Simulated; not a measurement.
**A single-molecule junction: (CH2)6 chain with thiolate ends, between Au (111) faces with adatoms**

Where do the molecule's levels lie against the Fermi level, and what passes?

The experiment to be reproduced. Published conductances of hexanedithiol on gold spread over two decades, from 2 × 10⁻⁵ to 2 × 10⁻³ G0 (as collected in arXiv:0802.0629).

Program: an electronic-structure code. Level of theory: DFT PBE, plane waves, PAW; relaxation of a junction, electrodes held but for their tips, in the first sound run; inputs show where later runs differ. Results are calculated unless marked as measured.

## 1. Set-up

The cell holds 67 atoms: 47 Au, 2 S, 6 C and 12 H. Its edges and angles: a = 8.825 Å, b = 8.825 Å, c = 26.638 Å, α = 90.0°, β = 90.0°, γ = 60.0°. Electrodes: Au (111) 3x3 face with an adatom; the apex atoms were set 12.563 Å apart; the free molecule is SCCCCCCS. Regions: lower lead, 28 atoms (28 Au); bridge, 20 atoms (2 S, 6 C and 12 H); upper lead, 19 atoms (19 Au). The structure is stacked along c, and the current runs across the ab planes.

## 2. Relaxation of the scattering region

The bridge and the electrodes' tips relax, while 45 atoms stay at the lead's spacing, so that the ends still repeat as a lead. A lower cutoff serves here, since only the geometry is wanted.

The input, input.yaml:

```yaml
crystal:
  lattice:
    - [8.8246926292, 0.0, 0.0]
    - [4.4123463146, 7.6424079975, 0.0]
    - [0.0, 0.0, 26.6377955766]
  atoms:
    - { symbol: Au, position: [0.833333333, 0.833333333, 0.0] }
    - { symbol: Au, position: [0.833333333, 0.166666667, 0.0] }
    - { symbol: Au, position: [0.833333333, 0.5, 0.0] }
    - { symbol: Au, position: [0.166666667, 0.833333333, 0.0] }
    - { symbol: Au, position: [0.166666667, 0.166666667, 0.0] }
    - { symbol: Au, position: [0.166666667, 0.5, 0.0] }
    - { symbol: Au, position: [0.5, 0.833333333, 0.0] }
    - { symbol: Au, position: [0.5, 0.166666667, 0.0] }
    - { symbol: Au, position: [0.5, 0.5, 0.0] }
    - { symbol: Au, position: [0.944444444, 0.944444444, 0.09016426] }
    - { symbol: Au, position: [0.944444444, 0.277777778, 0.09016426] }
    - { symbol: Au, position: [0.944444444, 0.611111111, 0.09016426] }
    - { symbol: Au, position: [0.277777778, 0.944444444, 0.09016426] }
    - { symbol: Au, position: [0.277777778, 0.277777778, 0.09016426] }
    - { symbol: Au, position: [0.277777778, 0.611111111, 0.09016426] }
    - { symbol: Au, position: [0.611111111, 0.944444444, 0.09016426] }
    - { symbol: Au, position: [0.611111111, 0.277777778, 0.09016426] }
    - { symbol: Au, position: [0.611111111, 0.611111111, 0.09016426] }
    - { symbol: Au, position: [0.055555556, 0.055555556, 0.18032852] }
    - { symbol: Au, position: [0.055555556, 0.388888889, 0.18032852] }
    - { symbol: Au, position: [0.055555556, 0.722222222, 0.18032852] }
    - { symbol: Au, position: [0.388888889, 0.055555556, 0.18032852] }
    - { symbol: Au, position: [0.388888889, 0.388888889, 0.18032852] }
    - { symbol: Au, position: [0.388888889, 0.722222222, 0.18032852] }
    - { symbol: Au, position: [0.722222222, 0.055555556, 0.18032852] }
    - { symbol: Au, position: [0.722222222, 0.388888889, 0.18032852] }
    - { symbol: Au, position: [0.722222222, 0.722222222, 0.18032852] }
    - { symbol: Au, position: [0.5, 0.5, 0.264181281] }
    - { symbol: S, position: [0.337169756, 0.499999702, 0.332829205] }
    - { symbol: C, position: [0.483473197, 0.500000327, 0.380733076] }
    - { symbol: C, position: [0.412622681, 0.499999272, 0.432984112] }
    - { symbol: C, position: [0.534986108, 0.499999512, 0.473727704] }
    - { symbol: C, position: [0.465014598, 0.499999177, 0.526272294] }
    - { symbol: C, position: [0.587378062, 0.499999252, 0.567015888] }
    - { symbol: C, position: [0.516527571, 0.499998145, 0.619266926] }
    - { symbol: S, position: [0.662830966, 0.499998863, 0.667170796] }
    - { symbol: H, position: [0.612520344, 0.38409713, 0.375409126] }
    - { symbol: H, position: [0.496615105, 0.615904795, 0.37540932] }
    - { symbol: H, position: [0.398253478, 0.384289875, 0.437743398] }
    - { symbol: H, position: [0.282543522, 0.615707687, 0.437743606] }
    - { symbol: H, position: [0.549788629, 0.61549036, 0.469259952] }
    - { symbol: H, position: [0.665279717, 0.384509041, 0.469259874] }
    - { symbol: H, position: [0.450212009, 0.384508372, 0.530740049] }
    - { symbol: H, position: [0.334721028, 0.615489681, 0.530740123] }
    - { symbol: H, position: [0.601747377, 0.615708578, 0.562256637] }
    - { symbol: H, position: [0.717457179, 0.384290768, 0.562256388] }
    - { symbol: H, position: [0.387480417, 0.61590134, 0.624590882] }
    - { symbol: H, position: [0.503385716, 0.384093663, 0.624590684] }
    - { symbol: Au, position: [0.5, 0.5, 0.735818719] }
    - { symbol: Au, position: [0.277777778, 0.277777778, 0.81967148] }
    - { symbol: Au, position: [0.277777778, 0.611111111, 0.81967148] }
    - { symbol: Au, position: [0.277777778, 0.944444444, 0.81967148] }
    - { symbol: Au, position: [0.611111111, 0.277777778, 0.81967148] }
    - { symbol: Au, position: [0.611111111, 0.611111111, 0.81967148] }
    - { symbol: Au, position: [0.611111111, 0.944444444, 0.81967148] }
    - { symbol: Au, position: [0.944444444, 0.277777778, 0.81967148] }
    - { symbol: Au, position: [0.944444444, 0.611111111, 0.81967148] }
    - { symbol: Au, position: [0.944444444, 0.944444444, 0.81967148] }
    - { symbol: Au, position: [0.388888889, 0.388888889, 0.90983574] }
    - { symbol: Au, position: [0.388888889, 0.722222222, 0.90983574] }
    - { symbol: Au, position: [0.388888889, 0.055555556, 0.90983574] }
    - { symbol: Au, position: [0.722222222, 0.388888889, 0.90983574] }
    - { symbol: Au, position: [0.722222222, 0.722222222, 0.90983574] }
    - { symbol: Au, position: [0.722222222, 0.055555556, 0.90983574] }
    - { symbol: Au, position: [0.055555556, 0.388888889, 0.90983574] }
    - { symbol: Au, position: [0.055555556, 0.722222222, 0.90983574] }
    - { symbol: Au, position: [0.055555556, 0.055555556, 0.90983574] }
kpoints:
  mp_grid: { grid: [2, 2, 1] }
scf:
  occupations: { method: fermi_dirac, width: 0.1 }
hamiltonian:
  xc: pbe
relax:
  constraints:
    - { sites: [0, 1, 2, 3, 4, 5, 6, 7, 8, 9, 10, 11, 12, 13, 14, 15, 16, 17, 18, 19, 20, 21, 22, 23, 24, 25, 26, 49, 50, 51, 52, 53, 54, 55, 56, 57, 58, 59, 60, 61, 62, 63, 64, 65, 66] }
  f_tol: 0.06
  max_steps: 35
basis:
  ecutwfc: "350 eV"
```

Run with:

```sh
> dft run input.yaml --threads 16 --pin off --max-ram 32768MiB --backend cpu --events-out ev --progress --plain --runs-dir out
```

Numbers of over 12 decimals in the logs are rounded to 6 here.

What it wrote:

```text
Warning: the atoms were moved onto the symmetric positions of the space group found under crystal.symmetry.tolerance 1.0e-5 (fractional; no operation is sought that the atoms, as they stand in a round, miss by more than twice it, and no atom is moved by as much as it), and the run uses the moved positions. Before a round's move an operation carried an atom to 8.60e-6 Å from where it should land, the largest such dist [...]
Warning: basis.ecutwfc = 350 eV is below the records' recommended 420 eV, and the density's cutoff is lower with it unless basis.ecutrho_ratio is high enough to keep the records' density cutoff: compare with a run at a higher cutoff
Engine: dft, x86_64-unknown-linux-gnu
Pseudopotentials: kind: paw
Pseudopotential: Au, paw, valence charge 19, recommended cutoff 420 eV (normal), Au.paw
Pseudopotential: S, paw, valence charge 6, recommended cutoff 420 eV (normal), S.paw
Pseudopotential: C, paw, valence charge 4, recommended cutoff 420 eV (normal), C.paw
Pseudopotential: H, paw, valence charge 1, recommended cutoff 420 eV (normal), H.paw
Functional definition: PBE
  parameter kappa = 0.804
  parameter beta = 0.066725
  exchange = pbe_x(kappa = kappa, mu = beta*pi^2/3)
  correlation = pbe_c(beta = beta)
Crystal: 67 atoms, lattice volume = 1796.504 Å³
Basis set: ecut = 350 eV, 26775 PW (Γ), exchange–correlation on 108×108×360 points (8 copies of the dense FFT grid, shifted against one another)
Bands: 565, of which v1, the nominal top of the filled ones, is band 471 counted from 1 (470 counted from 0)
Symmetry: 2 space group operations
Space group: P-1 (ITA 2), of the structure as read, at distance tolerance 1.2e-4 Å
k-points: 4
Non-local potential: Au, projectors of the file, l = 0: 3, l = 1: 2, l = 2: 2, l = 3: 1
Non-local potential: S, projectors of the file, l = 0: 2, l = 1: 2, l = 2: 2
Non-local potential: C, projectors of the file, l = 0: 2, l = 1: 2, l = 2: 1
Non-local potential: H, projectors of the file, l = 0: 2, l = 1: 1
PAW form: soft (Blöchl's): semilocal exchange-correlation on the pseudo side does not see the compensation charge
PAW one-centre angular grid: Au, 590 points (default); XC on 64 Gauss nodes
PAW one-centre angular grid: S, 110 points (default); XC on 64 Gauss nodes
PAW one-centre angular grid: C, 110 points (default); XC on 64 Gauss nodes
PAW one-centre angular grid: H, 110 points (default); XC on 64 Gauss nodes
Initial density: superposition of atomic densities (neutral atoms: chi_scale 0, normalization atom), corrected by the library's trained network
Initial wavefunctions: pseudopotential atomic-orbital guess
Functional: x = pbe(κ = 0.804, μ = 0.219515), c = pbe(β = 0.066725)
SCF iter   1: F=—  HF=-621512.946314 eV  |F-HF|=—  |Δ(HF+E_count)|=         —  Δρ=4.32e-3  dr2=5.85e0  ethr=1.77e-3  ⟨swp⟩=6.0  Hψ=8568  notcnv=0  defer=77
preconditioner: auto → LDOS  [metal: Δε(μ)=0.025 eV  Ē_g=8.774 eV  σ=0.100 eV  W_gap=0.06  n_scr=434 (ndim 8)  ℏωp=20.8 eV  f_vac=0.418  D(μ)=34.67/eV (n_scr^D=212)  β→1.0]
SCF iter   2: F=—  HF=-621512.657651 eV  |F-HF|=—  |Δ(HF+E_count)|=   2.89e-1  Δρ=3.05e-3  dr2=4.52e-1  ethr=6.22e-4  ⟨swp⟩=2.0  Hψ=2624  notcnv=0  defer=262
SCF iter   3: F=—  HF=-621512.622338 eV  |F-HF|=—  |Δ(HF+E_count)|=   3.53e-2  Δρ=8.84e-4  dr2=1.21e-1  ethr=4.80e-5  ⟨swp⟩=2.0  Hψ=3706  notcnv=0  defer=257
SCF iter   4: F=—  HF=-621512.615609 eV  |F-HF|=—  |Δ(HF+E_count)|=   6.73e-3  Δρ=3.20e-4  dr2=1.13e-2  ethr=1.29e-5  ⟨swp⟩=2.0  Hψ=3107  notcnv=0  defer=257
SCF iter   5: F=—  HF=-621512.616788 eV  |F-HF|=—  |Δ(HF+E_count)|=   1.18e-3  Δρ=1.85e-4  dr2=2.76e-3  ethr=1.20e-6  ⟨swp⟩=2.0  Hψ=3126  notcnv=0  defer=257
SCF iter   6: F=—  HF=-621512.616547 eV  |F-HF|=—  |Δ(HF+E_count)|=   2.41e-4  Δρ=6.61e-5  dr2=2.14e-4  ethr=2.94e-7  ⟨swp⟩=2.0  Hψ=3180  notcnv=0  defer=256
SCF iter   7: F=-621512.616444 eV  HF=-621512.616516 eV  |F-HF|=7.16e-5  |Δ(HF+E_count)|=   3.12e-5  Δρ=2.23e-5  dr2=7.51e-5  ethr=9.56e-9  ⟨swp⟩=2.2  Hψ=7372  notcnv=0
SCF 1 converged in 7 iterations: F = -621512.616444 eV  dr2 = 7.51e-5
  greatest PAW one-centre occupation: 1.001 electrons in one spin orbital (limit 2), on the Au atom at site 50 (counted from 0), in its partial waves of l = 0
relax step   1: F+E_penalty+E_count = -621512.61644417 eV  Δ(F+E_penalty+E_count) = +0.000e0 eV  max|allowed force component| = 5.915e-1 eV/Å  Δτ_max = 0.0000 Å  (7 SCF iters, dr2 threshold 9.00e-5 eV, accepted)
Initial density: handed on by an earlier stage of this run
Initial wavefunctions: those handed on with the density
iter 1 solved again at ethr=5.84e-5 eV; its pass at ethr=3.10e-3 eV (dr2=5.50e-1 eV) is discarded
SCF iter   1: F=—  HF=-621512.760404 eV  |F-HF|=—  |Δ(HF+E_count)|=         —  Δρ=5.52e-3  dr2=4.28e-1  ethr=5.84e-5  ⟨swp⟩=2.0  Hψ=8422  notcnv=0  defer=248
preconditioner: auto → LDOS  [metal: Δε(μ)=0.126 eV  Ē_g=8.954 eV  σ=0.100 eV  W_gap=0.28  n_scr=434 (ndim 8)  ℏωp=20.8 eV  f_vac=0.421  D(μ)=31.10/eV (n_scr^D=176)  β→1.0]
SCF iter   2: F=—  HF=-621512.725266 eV  |F-HF|=—  |Δ(HF+E_count)|=   3.51e-2  Δρ=2.22e-3  dr2=1.52e-1  ethr=4.54e-5  ⟨swp⟩=3.0  Hψ=3790  notcnv=0  defer=248
SCF iter   3: F=—  HF=-621512.686387 eV  |F-HF|=—  |Δ(HF+E_count)|=   3.89e-2  Δρ=8.60e-4  dr2=2.16e-2  ethr=1.61e-5  ⟨swp⟩=3.0  Hψ=3717  notcnv=0  defer=248
SCF iter   4: F=—  HF=-621512.683455 eV  |F-HF|=—  |Δ(HF+E_count)|=   2.93e-3  Δρ=2.15e-4  dr2=1.35e-3  ethr=2.30e-6  ⟨swp⟩=2.0  Hψ=3880  notcnv=0  defer=252
SCF iter   5: F=—  HF=-621512.683295 eV  |F-HF|=—  |Δ(HF+E_count)|=   1.60e-4  Δρ=5.78e-5  dr2=1.60e-4  ethr=1.43e-7  ⟨swp⟩=2.0  Hψ=3294  notcnv=0  defer=252
SCF iter   6: F=-621512.683275 eV  HF=-621512.683283 eV  |F-HF|=7.60e-6  |Δ(HF+E_count)|=   1.23e-5  Δρ=2.01e-5  dr2=1.16e-5  ethr=2.32e-9  ⟨swp⟩=3.0  Hψ=8579  notcnv=0
SCF 2 converged in 6 iterations: F = -621512.683275 eV  dr2 = 1.16e-5
relax step   2: F+E_penalty+E_count = -621512.68327503 eV  Δ(F+E_penalty+E_count) = -6.683e-2 eV  max|allowed force component| = 1.148e0 eV/Å  Δτ_max = 0.1909 Å  (6 SCF iters, dr2 threshold 2.19e-5 eV, accepted)
SCF iter   1: F=—  HF=-621512.824708 eV  |F-HF|=—  |Δ(HF+E_count)|=         —  Δρ=3.82e-3  dr2=1.31e-1  ethr=1.51e-4  ⟨swp⟩=4.0  Hψ=5294  notcnv=0  defer=271
preconditioner: auto → LDOS  [metal: Δε(μ)=0.132 eV  Ē_g=8.954 eV  σ=0.100 eV  W_gap=0.30  n_scr=434 (ndim 8)  ℏωp=20.8 eV  f_vac=0.420  D(μ)=31.29/eV (n_scr^D=176)  β→1.0]
SCF iter   2: F=—  HF=-621512.809405 eV  |F-HF|=—  |Δ(HF+E_count)|=   1.53e-2  Δρ=1.47e-3  dr2=5.71e-2  ethr=1.39e-5  ⟨swp⟩=3.0  Hψ=4188  notcnv=0  defer=271
[...]
E_vpaw       = -17056.626267  (= ΣTr[D̂ρ^β])
  E_aug_tail   = 0.138889  (compensation charges beyond the density's cutoff)
  E_ewald      = 459634.073690
  E_smearing   = -1.005969  (= −TS)
  E_closure    = -0.000000  (closes the sum)
  Σ components = -621512.810533   (vs F -621512.810533, Δ=0.00e0)
--- Forces (eV/Å), atoms counted from 1 ---
  atom   1  Au    -0.02138577     0.00112811    -0.00789248
  atom   2  Au    -0.00373343     0.00390678     0.00281538
  atom   3  Au     0.00195474     0.00429876     0.00617427
  atom   4  Au     0.00373343    -0.00390678    -0.00281538
  atom   5  Au     0.02138577    -0.00112811     0.00789248
  atom   6  Au    -0.00195474    -0.00429876    -0.00617427
  atom   7  Au     0.01415093     0.01930125     0.00409486
  atom   8  Au    -0.01415093    -0.01930125    -0.00409486
  atom   9  Au     0.00000000     0.00000000     0.00000000
  atom  10  Au     0.00052386     0.01036762    -0.23865365
  atom  11  Au    -0.05538765     0.01637042    -0.18742570
  atom  12  Au    -0.01176811     0.01636183    -0.23161932
  atom  13  Au    -0.01727364    -0.06394916    -0.16682271
  atom  14  Au     0.05991986     0.03595620    -0.16218956
  atom  15  Au     0.01714826    -0.00288387    -0.28745502
  atom  16  Au     0.01724932    -0.01251443    -0.21016846
  atom  17  Au     0.00359319     0.00768709    -0.31419344
  atom  18  Au    -0.00691020    -0.00593955    -0.32716465
  atom  19  Au     0.00232313    -0.00707553     0.06788326
  atom  20  Au     0.01322257    -0.00402262     0.09217144
  atom  21  Au    -0.12664720     0.07659859     0.08843858
  atom  22  Au    -0.00239523     0.01419615     0.09421642
  atom  23  Au    -0.46135647    -0.31900466    -0.18035368
  atom  24  Au     0.12702073     0.40861911     0.04420048
  atom  25  Au     0.00162396    -0.12256124     0.11393079
  atom  26  Au     0.28747751    -0.08906137     0.20015761
  atom  27  Au     0.05968559     0.03335024     0.15961091
  atom  28  Au     0.02364594     0.01256877    -0.04345563
  atom  29  S     -0.00019604    -0.01279464     0.03227216
  atom  30  C      0.01996319     0.00965201     0.00983043
  atom  31  C     -0.02808703    -0.00055069     0.00116598
  atom  32  C      0.05606918     0.00381881    -0.03809458
  atom  33  C     -0.05606918    -0.00381881     0.03809458
  atom  34  C      0.02808703     0.00055069    -0.00116598
  atom  35  C     -0.01996319    -0.00965201    -0.00983043
  atom  36  S      0.00019604     0.01279464    -0.03227216
  atom  37  H      0.00134235     0.00765361    -0.00028705
  atom  38  H     -0.00636168    -0.00723692    -0.00369948
  atom  39  H      0.01067268    -0.00037652     0.00344945
  atom  40  H      0.01158967    -0.00352592     0.00181619
[...]
atom  56  Au     0.12664720    -0.07659859    -0.08843858
  atom  57  Au    -0.01322257     0.00402262    -0.09217144
  atom  58  Au    -0.00232313     0.00707553    -0.06788326
  atom  59  Au     0.00691020     0.00593955     0.32716465
  atom  60  Au    -0.00359319    -0.00768709     0.31419344
  atom  61  Au    -0.01724932     0.01251443     0.21016846
  atom  62  Au    -0.01714826     0.00288387     0.28745502
  atom  63  Au    -0.05991986    -0.03595620     0.16218956
  atom  64  Au     0.01727364     0.06394916     0.16682271
  atom  65  Au     0.01176811    -0.01636183     0.23161932
  atom  66  Au     0.05538765    -0.01637042     0.18742570
  atom  67  Au    -0.00052386    -0.01036762     0.23865365
  max |Σ_I F_I| component: 1.67e-16 eV/Å
--- Relaxed structure (5 steps of the walk, 4 accepted, 0 SCFs on fresh bases) ---
  F+E_penalty+E_count = -621512.81053281 eV   max|allowed force component| = 5.607e-2 eV/Å
  atoms:
    - { symbol: Au, position: [0.833333, 0.833333, 4.1011969941054633e-17] }
    - { symbol: Au, position: [0.833333, 0.166666667, 4.1011969941054633e-17] }
    - { symbol: Au, position: [0.833333, 0.5, 4.1011969941054633e-17] }
    - { symbol: Au, position: [0.166666667, 0.833333, 4.1011969941054633e-17] }
    - { symbol: Au, position: [0.166666667, 0.166666667, 4.1011969941054633e-17] }
    - { symbol: Au, position: [0.166667, 0.5, 4.1011969941054633e-17] }
    - { symbol: Au, position: [0.500000, 0.833333, 4.1011969941054633e-17] }
    - { symbol: Au, position: [0.500000, 0.166666667, 4.1011969941054633e-17] }
    - { symbol: Au, position: [0.5, 0.5, 4.1011969941054633e-17] }
    - { symbol: Au, position: [0.944444, 0.944444, 0.090164] }
    - { symbol: Au, position: [0.944444, 0.277778, 0.090164] }
    - { symbol: Au, position: [0.944444, 0.611111111, 0.090164] }
    - { symbol: Au, position: [0.277778, 0.944444, 0.090164] }
    - { symbol: Au, position: [0.277777778, 0.277778, 0.090164] }
    - { symbol: Au, position: [0.277778, 0.611111111, 0.090164] }
    - { symbol: Au, position: [0.611111111, 0.944444, 0.090164] }
    - { symbol: Au, position: [0.611111111, 0.277778, 0.090164] }
    - { symbol: Au, position: [0.611111, 0.611111111, 0.090164] }
    - { symbol: Au, position: [0.055556, 0.055556, 0.180329] }
    - { symbol: Au, position: [0.055556, 0.388888889, 0.180329] }
    - { symbol: Au, position: [0.055556, 0.722222, 0.180329] }
    - { symbol: Au, position: [0.388889, 0.055556, 0.180329] }
    - { symbol: Au, position: [0.388889, 0.388888889, 0.180329] }
    - { symbol: Au, position: [0.388889, 0.722222, 0.180329] }
    - { symbol: Au, position: [0.722222, 0.055556, 0.180329] }
    - { symbol: Au, position: [0.722222, 0.388888889, 0.180329] }
    - { symbol: Au, position: [0.722222, 0.722222, 0.180329] }
    - { symbol: Au, position: [0.497811, 0.499955, 0.260426] }
    - { symbol: S, position: [0.361438, 0.493032, 0.331600] }
    - { symbol: C, position: [0.500442, 0.501351, 0.380945] }
    - { symbol: C, position: [0.422388, 0.500200, 0.431709] }
    - { symbol: C, position: [0.537145, 0.500403, 0.474334] }
    - { symbol: C, position: [0.462855, 0.499597, 0.525666] }
    - { symbol: C, position: [0.577612, 0.499800, 0.568291] }
    - { symbol: C, position: [0.499558, 0.498649, 0.619055] }
    - { symbol: S, position: [0.638562, 0.506968, 0.668400] }
    - { symbol: H, position: [0.632665, 0.387367, 0.377273] }
    - { symbol: H, position: [0.509825, 0.620299, 0.376538] }
    - { symbol: H, position: [0.406925, 0.383929, 0.434514] }
    - { symbol: H, position: [0.289824, 0.615086, 0.434732] }
    - { symbol: H, position: [0.553429, 0.616190, 0.470876] }
    - { symbol: H, position: [0.669565, 0.385282, 0.470706] }
    - { symbol: H, position: [0.446571, 0.383810, 0.529124] }
    - { symbol: H, position: [0.330435, 0.614718, 0.529294] }
    - { symbol: H, position: [0.593075, 0.616071, 0.565486] }
    - { symbol: H, position: [0.710176, 0.384914, 0.565268] }
    - { symbol: H, position: [0.367335, 0.612633, 0.622727] }
    - { symbol: H, position: [0.490175, 0.379701, 0.623462] }
    - { symbol: Au, position: [0.502189, 0.500045, 0.739574] }
    - { symbol: Au, position: [0.277777778, 0.277778, 0.819671] }
    - { symbol: Au, position: [0.277778, 0.611111111, 0.819671] }
    - { symbol: Au, position: [0.277778, 0.944444, 0.819671] }
    - { symbol: Au, position: [0.611111111, 0.277778, 0.819671] }
    - { symbol: Au, position: [0.611111, 0.611111111, 0.819671] }
    - { symbol: Au, position: [0.611111111, 0.944444, 0.819671] }
    - { symbol: Au, position: [0.944444, 0.277778, 0.819671] }
    - { symbol: Au, position: [0.944444, 0.611111111, 0.819671] }
    - { symbol: Au, position: [0.944444, 0.944444, 0.819671] }
    - { symbol: Au, position: [0.388889, 0.388888889, 0.909836] }
    - { symbol: Au, position: [0.388889, 0.722222, 0.909836] }
    - { symbol: Au, position: [0.388889, 0.055556, 0.909836] }
    - { symbol: Au, position: [0.722222, 0.388888889, 0.909836] }
    - { symbol: Au, position: [0.722222, 0.722222, 0.909836] }
    - { symbol: Au, position: [0.722222, 0.055556, 0.909836] }
    - { symbol: Au, position: [0.055556, 0.388888889, 0.909836] }
    - { symbol: Au, position: [0.055556, 0.722222, 0.909836] }
    - { symbol: Au, position: [0.055556, 0.055556, 0.909836] }
[key lines of the parts left out:]
SCF converged after 8 iterations
Free energy (F): -621512.810533 eV
Fermi energy:    7.076050 eV
```

The job ended after 1.9 min (16 threads of AMD EPYC 7R43, shared host; peak memory 11 GiB; 27 min of CPU time).

This run has no spin polarisation although its electron count is odd.

(Part 1 of 3 ends here.)

[Logs are printed without paths, hosts, clocks, repeated set-up lines and the standing remarks that a program may print on its own settings, such as how far it seeks lower states.]

[Hosts, paths, dates, database ids (printed as entryN), source tags and the programs' standing remarks are cut or masked in the printed files.]
